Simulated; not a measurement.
System: MnBr2, space group P-3m1.

```yaml
crystal:
  lattice:
    - [3.82000, 0.00000, 0.00000]
    - [-1.91000, 3.30822, 0.00000]
    - [0.00000, 0.00000, 12.38000]
  atoms:
    - { symbol: Mn, position: [0.00000, 0.00000, 0.00000] }
    - { symbol: Mn, position: [0.00000, 0.00000, 0.50000] }
    - { symbol: Br, position: [0.33333, 0.66667, 0.12500] }
    - { symbol: Br, position: [0.33333, 0.66667, 0.62500] }
    - { symbol: Br, position: [0.66667, 0.33333, 0.37500] }
    - { symbol: Br, position: [0.66667, 0.33333, 0.87500] }
```

Method: PBEsol with U = 4 eV on Mn d; plane-wave spin-polarised DFT, collinear, PAW, self-consistent single point; PAW set soft_1. Run with cutoff 420 eV, 8×8×3 k-mesh, Fermi-Dirac occupations, smearing width 0.05 eV, search for lower states off, initial order antiferro q=(0,0,1/2) +-, supercell matrix ([1, 0, 0], [0, 1, 0], [0, 0, 2]), start orbitals matrices of the lowest run so far, PAW set soft 1, starting moments 4.5 -4.5 0 0 0 0 μB. Functional: PBEsol with U = 4 eV on Mn d. The cell is a database entry; whether it is the phase that this substance takes at low temperature was not checked, so the results belong to this structure alone. The program's own search for lower states was off in the run that this rests on.

The database entry behind the starting cell has ideal inner coordinates that were not refined, so it need not match the best structure at ambient conditions.

Question: Predict the site moment.

Opposed moments of equal size cancel, so the cell has no net moment. Symmetry leaves 2 kinds of site among the 6 atoms, and equivalent atoms carry values of equal size. Of the site moment by atom, the largest in size is 4.55 μB, on Mn1.

Site moment by atom:

```
atom  site moment (μB)
 Mn1              4.55
 Mn2             -4.55
 Br3              0.05
 Br4             -0.05
 Br5             -0.05
 Br6              0.05
```

The run (SCF, PBEsol+U, spin-polarised, MnBr2, 6 atoms, k-mesh 8×8×3, cutoff 420 eV) took 7.7 s on 4 threads of Arm Neoverse V2, shared host.

[Logs and program files are shortened in this print: banners, set-up blocks, solver, clock and traceback lines can be left out without a mark of their own.]

[Logs are printed without paths, hosts, clocks, repeated set-up lines and the standing remarks that a program may print on its own settings, such as how far it seeks lower states.]

[Hosts, paths, dates, database ids (printed as entryN), source tags and the programs' standing remarks are cut or masked in the printed files.]

[Where a cell is said to come from a database of computed structures, the database is the Materials Project.]
